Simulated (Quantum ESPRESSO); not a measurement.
# NbC (Fm-3m): coupling and resistivity with EPW, part 4 of 5

Wanted: λ, Tc and ρ(T) of NbC (Fm-3m) from Quantum ESPRESSO and EPW.

Quantum ESPRESSO 7.5; DFT PBE, scalar-relativistic, plane waves, PseudoDojo 0.4.1 norm-conserving pseudopotentials.

So far, coupling constant λ: step 8 (coupling and Tc: fine k 16×16×16, q 8×8×8, width 0.15 eV …) 1.24. Also resistivity at 300 K (μΩ cm): step 9 (resistivity: fine k 20×20×20, q 10×10×10, adaptive width …) 30.6.

## Step 10: Coupling and Tc, input with a fault, fine q mesh 10×10×10, fine mesh 10×10×10

Another input is tried.

bad.in reads:

```
--
 &inputepw
    prefix='x',
    outdir='./tmp',
    dvscf_dir='./save',
    elph=.true.,
    etf_mem=1,
    nbndsub=10,
    bands_skipped='exclude_bands = 1-4',
    use_ws=.true.,
    vme='wannier',
    asr_typ='crystal',
    nk1=9,
    nk2=9,
    nk3=9,
    nq1=3,
    nq2=3,
    nq3=3,
    amass(1)=92.9064,
    amass(2)=12.011,
    epwwrite=.false.,
    epwread=.true.,
    wannierize=.false.,
    nkf1=10,
    nkf2=10,
    nkf3=10,
    nqf1=10,
    nqf2=10,
    nqf3=10,
    mp_mesh_k=.true.,
    ephwrite=.true.,
    eliashberg=.true.,
    liso=.true.,
    limag=.true.,
    tc_linear=.true.,
    tc_linear_solver='lapack',
    fsthick=0.4,
    degaussw=0.01,
    degaussq=0.5,
    nqstep=500,
    muc=0.13,
    wscut=0.3,
    nsiter=500,
    nstemp=7,
    temps=0.5 1.0 2.0 4.0 8.0 16.0 32.0,
 /
```

Launch:

```sh
$ OMP_NUM_THREADS=1 mpirun -n 8 epw.x -nk 8 -in bad.in > bad.out
```

Output:

```text
[the first part of the log is left out]
                  Fermi level (eV) =    0.185699499589991D+02
     DOS(states/spin/eV/Unit Cell) =    0.259354259253381D+01
            Electron smearing (eV) =    0.100000000000000D-01
                 Fermi window (eV) =    0.400000000000000D+00
     Finish writing .ephmat files
     ===================================================================
     Memory usage:  VmHWM =        78Mb
                   VmPeak =       554Mb
     ===================================================================
     Finish writing dos file x.dos
     Finish writing phdos files x.phdos and x.phdos_proj
     ===================================================================
     Solve isotropic Eliashberg equations
     ===================================================================
     Finish reading freq file
                  Fermi level (eV) =     1.8569949959E+01
     DOS(states/spin/eV/Unit Cell) =     2.5935425925E+00
            Electron smearing (eV) =     1.0000000000E-02
                 Fermi window (eV) =     4.0000000000E-01
     Nr irreducible k-points within the Fermi shell =         9 out of        47
           3 bands within the Fermi window
     Finish reading egnv file
     Max nr of q-points =       225
     Finish reading ikmap files
     Start reading .ephmat files
     Finish reading .ephmat files
     a2f file is not found to estimate initial gap: calculating a2f files
     Finish reading a2f file
     Electron-phonon coupling strength =    4.4125996
     Estimated Tc using McMillan expression =  66.9934 K for muc =   0.1300
     Estimated Tc using Allen-Dynes modified McMillan expression = 107.6426 K
     Estimated Tc using SISSO machine learning model = 137.3077 K
     Estimated w_log =  29.0488 meV
     Estimated BCS superconducting gap using McMillan Tc =  10.1606 meV
     Start: Solving (isotropic) linearized Eliashberg equation with solver = lapack
     For the first Temp.    0.50  K
       Total number of frequency points nsiw(     1) =   1108
       Cutoff frequency wscut =     0.3001
     Superconducting transition temp. Tc is the one which has Max. eigenvalue close to 1
      -----------------------------------------------------------------
             Temp.       Max.         nsiw     wscut    Nr. of iters
             (K)       eigenvalue    (itemp)   (eV)      to Converge
      -----------------------------------------------------------------
             0.50     21.6961072     1108      0.3001        1
             1.00     18.7824786      554      0.3002        1
             2.00     15.8861335      277      0.3005        1
             4.00     13.0147194      139      0.3021        1
             8.00     10.1830788       69      0.3010        1
            16.00      7.4048625       35      0.3075        1
            32.00      4.7577183       17      0.3032        1
      -----------------------------------------------------------------
     Finish: Solving (isotropic) linearized Eliashberg equation
```

Run time: 1.8 min. Hardware: 8 MPI ranks of Arm Neoverse V2, shared host.

This step gave:

```
coupling constant λ                  : 4.413
log mean phonon energy ħω_log        : 29.05 meV
density of states at the Fermi level : 2.594 states/eV a spin and cell
Fermi level on the fine mesh         : 18.57 eV
```

This input has a delta width far below the mesh spacing, and its λ = 4.41 is no result.

## Step 11: Resistivity: fine k 26×26×26, q 13×13×13, adaptive width, window 0.32 eV

At these temperatures only states within a few k_B T of the Fermi level carry current, so the mesh must be dense; it is refined.

bte-2.in reads:

```
--
 &inputepw
    prefix='x',
    outdir='./tmp',
    dvscf_dir='./save',
    elph=.true.,
    etf_mem=1,
    nbndsub=10,
    bands_skipped='exclude_bands = 1-4',
    use_ws=.true.,
    vme='wannier',
    asr_typ='crystal',
    nk1=9,
    nk2=9,
    nk3=9,
    nq1=3,
    nq2=3,
    nq3=3,
    amass(1)=92.9064,
    amass(2)=12.011,
    epwwrite=.false.,
    epwread=.true.,
    wannierize=.false.,
    nkf1=26,
    nkf2=26,
    nkf3=26,
    nqf1=13,
    nqf2=13,
    nqf3=13,
    mp_mesh_k=.true.,
    scattering=.true.,
    iterative_bte=.true.,
    epmatkqread=.false.,
    assume_metal=.true.,
    int_mob=.false.,
    carrier=.false.,
    ngaussw=-99,
    mob_maxiter=200,
    broyden_beta=0.7,
    fsthick=0.32,
    degaussw=0.0,
    nstemp=6,
    temps=150 200 273 300 400 500,
    restart=.false.,
    selecqread=.false.,
 /
```

Launch:

```sh
$ OMP_NUM_THREADS=1 mpirun -n 8 epw.x -nk 8 -in bte-2.in > bte-2.out
```

Output:

```text
[the first part of the log is left out]
     =============================================================================================
     Start solving iterative Boltzmann Transport Equation
     =============================================================================================
     Iteration number:         1
     =============================================================================================
       Temp     Fermi        DOS        Population SR                 Conductivity
        [K]      [eV]    [states/Ry] [carriers per cell]               [Ohm.cm]^-1
     =============================================================================================
      150.000  18.7501   0.10581E+02  -0.69389E-17    0.816895E+05    0.125441E-12    0.673035E-13
                                      -0.12698E-14   -0.108681E-13    0.816895E+05   -0.877041E-12
                                      -0.19585E-14    0.654703E-14   -0.483433E-12    0.816895E+05
      200.000  18.7512   0.17446E+02  -0.43021E-15    0.668012E+05   -0.335208E-13   -0.329971E-13
                                      -0.14502E-14   -0.327352E-13    0.668012E+05    0.104334E-11
                                       0.92721E-15   -0.127274E-12    0.703937E-12    0.668012E+05
      273.000  18.7525   0.18670E+02   0.22204E-15    0.511275E+05   -0.400678E-13    0.301164E-13
                                       0.28796E-14   -0.150582E-13    0.511275E+05   -0.104753E-13
                                       0.75634E-15   -0.348302E-13    0.102657E-12    0.511275E+05
      300.000  18.7530   0.16738E+02  -0.22204E-15    0.467321E+05   -0.339136E-13    0.153201E-13
                                      -0.18874E-14   -0.340446E-13    0.467321E+05    0.241193E-12
                                      -0.57246E-15    0.707080E-14    0.491944E-12    0.467321E+05
      400.000  18.7541   0.11941E+02  -0.11102E-15    0.349259E+05   -0.274975E-13    0.130941E-13
                                       0.69389E-15    0.121775E-13    0.349259E+05   -0.858971E-13
                                       0.39638E-15   -0.159748E-13   -0.190912E-12    0.349259E+05
      500.000  18.7548   0.11834E+02   0.00000E+00    0.276095E+05   -0.261881E-15   -0.183317E-13
                                      -0.25327E-15   -0.119156E-13    0.276095E+05   -0.576139E-13
                                      -0.23245E-15   -0.576139E-14    0.838020E-14    0.276095E+05
                                                      0.816895E+05    Max error
     [...]
     Iteration number:        16
     =============================================================================================
       Temp     Fermi        DOS        Population SR                 Conductivity
        [K]      [eV]    [states/Ry] [carriers per cell]               [Ohm.cm]^-1
     =============================================================================================
      150.000  18.7501   0.10581E+02  -0.44409E-15    0.855966E+05    0.690712E-13   -0.137946E-12
                                       0.35076E-14    0.686784E-13    0.855966E+05    0.104883E-12
                                      -0.28432E-14   -0.688093E-13   -0.350135E-12    0.855966E+05
      200.000  18.7512   0.17446E+02   0.44409E-15    0.702719E+05   -0.483171E-13    0.635062E-13
                                       0.18631E-14    0.258608E-13    0.702719E+05    0.458685E-12
                                      -0.17165E-14   -0.366634E-14    0.751927E-12    0.702719E+05
      273.000  18.7525   0.18670E+02   0.22204E-15    0.539847E+05   -0.798738E-13    0.112609E-13
                                      -0.21858E-15   -0.528346E-13    0.539847E+05    0.462221E-13
                                       0.19976E-14   -0.346993E-14    0.234547E-12    0.539847E+05
      300.000  18.7530   0.16738E+02   0.00000E+00    0.493904E+05   -0.654703E-14   -0.117847E-13
                                       0.18006E-14    0.582686E-14    0.493904E+05    0.165771E-12
                                       0.14730E-14    0.132905E-13    0.316025E-12    0.493904E+05
      400.000  18.7541   0.11941E+02   0.55511E-16    0.369995E+05    0.143380E-13   -0.224563E-13
                                      -0.53083E-15   -0.234384E-13    0.369995E+05   -0.309937E-12
                                      -0.31225E-16    0.446508E-13   -0.108943E-12    0.369995E+05
      500.000  18.7548   0.11834E+02  -0.11102E-15    0.292855E+05   -0.261881E-15   -0.157129E-14
                                       0.66787E-15    0.720174E-15    0.292855E+05    0.183317E-12
                                      -0.65919E-16    0.523763E-15    0.209505E-12    0.292855E+05
                                                      0.665998E-06    Max error
```

The job ended after 4.8 min (8 MPI ranks).

This step gave:

| Item | Value |
| --- | --- |
| iterations | 16 |
| resistivity at 300 K | 20.25 μΩ cm |

Resistivity, by row:

```
T (K)  rho_xx (μΩ cm)  rho_yy  rho_zz  relaxation-time approximation, mean of the axes (μΩ cm)
  150           11.68   11.68   11.68                                                    9.834
  200           14.23   14.23   14.23                                                     11.9
  273           18.52   18.52   18.52                                                    15.41
  300           20.25   20.25   20.25                                                    16.83
  400           27.03   27.03   27.03                                                    22.41
  500           34.15   34.15   34.15                                                     28.3
```

ρ(300 K) = 20.2 μΩ cm, against 30.6 before (-34 %); the relaxation-time start gave 16.8. The largest adaptive width printed is 0.29 eV, against a window of 0.32 eV outside which no state is counted.

## Step 12: Resistivity: fine k 32×32×32, q 16×16×16, adaptive width, window 0.32 eV

At these temperatures only states within a few k_B T of the Fermi level carry current, so the mesh must be dense; it is refined.

bte-3.in, as its differences from bte-2.in of step 11:

```diff
@@ -23,8 +23,8 @@
     wannierize=.false.,
-    nkf1=26,
-    nkf2=26,
-    nkf3=26,
-    nqf1=13,
-    nqf2=13,
-    nqf3=13,
+    nkf1=32,
+    nkf2=32,
+    nkf3=32,
+    nqf1=16,
+    nqf2=16,
+    nqf3=16,
     mp_mesh_k=.true.,
```

Launch:

```sh
$ OMP_NUM_THREADS=1 mpirun -n 8 epw.x -nk 8 -in bte-3.in > bte-3.out
```

Output:

```text
[the first part of the log is left out]
     =============================================================================================
     Start solving iterative Boltzmann Transport Equation
     =============================================================================================
     Iteration number:         1
     =============================================================================================
       Temp     Fermi        DOS        Population SR                 Conductivity
        [K]      [eV]    [states/Ry] [carriers per cell]               [Ohm.cm]^-1
     =============================================================================================
      150.000  18.7738   0.38528E+01   0.00000E+00    0.770643E+05    0.669925E-13    0.662546E-13
                                       0.22204E-15   -0.335208E-13    0.770643E+05    0.513287E-13
                                      -0.56188E-15   -0.648685E-15   -0.141972E-12    0.770643E+05
      200.000  18.7726   0.16012E+01   0.00000E+00    0.636159E+05    0.209505E-13   -0.812608E-14
                                       0.44409E-15    0.209505E-13    0.636159E+05    0.607892E-13
                                       0.48227E-15    0.717562E-13   -0.345683E-12    0.636159E+05
      273.000  18.7702   0.23395E+00   0.00000E+00    0.481564E+05   -0.146654E-13    0.316661E-13
                                       0.11172E-14    0.955867E-14    0.481564E+05   -0.234777E-12
                                       0.90169E-15   -0.743875E-13   -0.291998E-12    0.481564E+05
      300.000  18.7692   0.22306E+00   0.44409E-15    0.438302E+05    0.335208E-13    0.256381E-13
                                      -0.22204E-15   -0.251406E-13    0.438302E+05    0.607565E-13
                                       0.15816E-14    0.170042E-13    0.471386E-13    0.438302E+05
      400.000  18.7660   0.31378E+01   0.11102E-15    0.325319E+05    0.366634E-13    0.729618E-14
                                       0.11102E-15   -0.628515E-14    0.325319E+05   -0.309020E-13
                                       0.19348E-15    0.520855E-14    0.117847E-12    0.325319E+05
      500.000  18.7634   0.96218E+01   0.27756E-16    0.258358E+05   -0.209505E-14    0.182945E-13
                                       0.58287E-15    0.167604E-13    0.258358E+05   -0.722793E-13
                                      -0.84113E-16   -0.304635E-16   -0.817070E-13    0.258358E+05
                                                      0.770643E+05    Max error
     [...]
     Iteration number:        16
     =============================================================================================
       Temp     Fermi        DOS        Population SR                 Conductivity
        [K]      [eV]    [states/Ry] [carriers per cell]               [Ohm.cm]^-1
     =============================================================================================
      150.000  18.7738   0.38528E+01   0.13878E-16    0.808250E+05    0.100530E-12    0.378403E-13
                                       0.44409E-14   -0.335208E-13    0.808250E+05   -0.251406E-12
                                      -0.26505E-14   -0.692629E-13   -0.248787E-12    0.808250E+05
      200.000  18.7726   0.16012E+01   0.44409E-15    0.670006E+05    0.377109E-13    0.497495E-13
                                      -0.88818E-15    0.335290E-13    0.670006E+05    0.234056E-12
                                      -0.75463E-15   -0.240939E-13    0.153462E-12    0.670006E+05
      273.000  18.7702   0.23395E+00   0.00000E+00    0.509085E+05    0.377109E-13   -0.309237E-13
                                      -0.66613E-15    0.147963E-13    0.509085E+05   -0.125703E-13
                                      -0.27797E-15    0.243402E-13   -0.916585E-13    0.509085E+05
      300.000  18.7692   0.22306E+00  -0.22204E-15    0.463752E+05   -0.188555E-13   -0.447840E-14
                                      -0.61062E-15   -0.188555E-13    0.463752E+05    0.272357E-13
                                      -0.14438E-14   -0.138993E-13   -0.235169E-12    0.463752E+05
      400.000  18.7660   0.31378E+01   0.00000E+00    0.344845E+05    0.408535E-13   -0.136544E-13
                                      -0.22204E-15    0.523763E-14    0.344845E+05    0.214743E-13
                                       0.44324E-15   -0.126007E-13   -0.125179E-12    0.344845E+05
      500.000  18.7634   0.96218E+01   0.11102E-15    0.274071E+05    0.120465E-13    0.939048E-14
                                       0.00000E+00    0.576139E-14    0.274071E+05    0.717555E-13
                                       0.26875E-16   -0.474554E-14   -0.109990E-13    0.274071E+05
                                                      0.937725E-06    Max error
```

The job ended after 9.7 min (8 MPI ranks; 78 min of CPU time).

Numbers from this step:

| Item | Value |
| --- | --- |
| resistivity at 300 K | 21.56 μΩ cm |

Resistivity, by row:

```
T (K)  rho_xx (μΩ cm)  rho_yy  rho_zz  relaxation-time approximation, mean of the axes (μΩ cm)
  150           12.37   12.37   12.37                                                    10.49
  200           14.93   14.93   14.93                                                    12.55
  273           19.64   19.64   19.64                                                     16.4
  300           21.56   21.56   21.56                                                    17.98
  400              29      29      29                                                    24.11
  500           36.49   36.49   36.49                                                    30.32
```

ρ(300 K) = 21.6 μΩ cm, against 20.2 before (+7 %); the relaxation-time start gave 18.0. The largest adaptive width printed is 0.44 eV, against a window of 0.32 eV outside which no state is counted.

[end of part 4 of 5]

[The logs of pw.x and epw.x are selected lines.]

[Logs are printed without paths, hosts, clocks, repeated set-up lines and the standing remarks that a program may print on its own settings, such as how far it seeks lower states.]

[Hosts, paths, dates, database ids (printed as entryN), source tags and the programs' standing remarks are cut or masked in the printed files.]
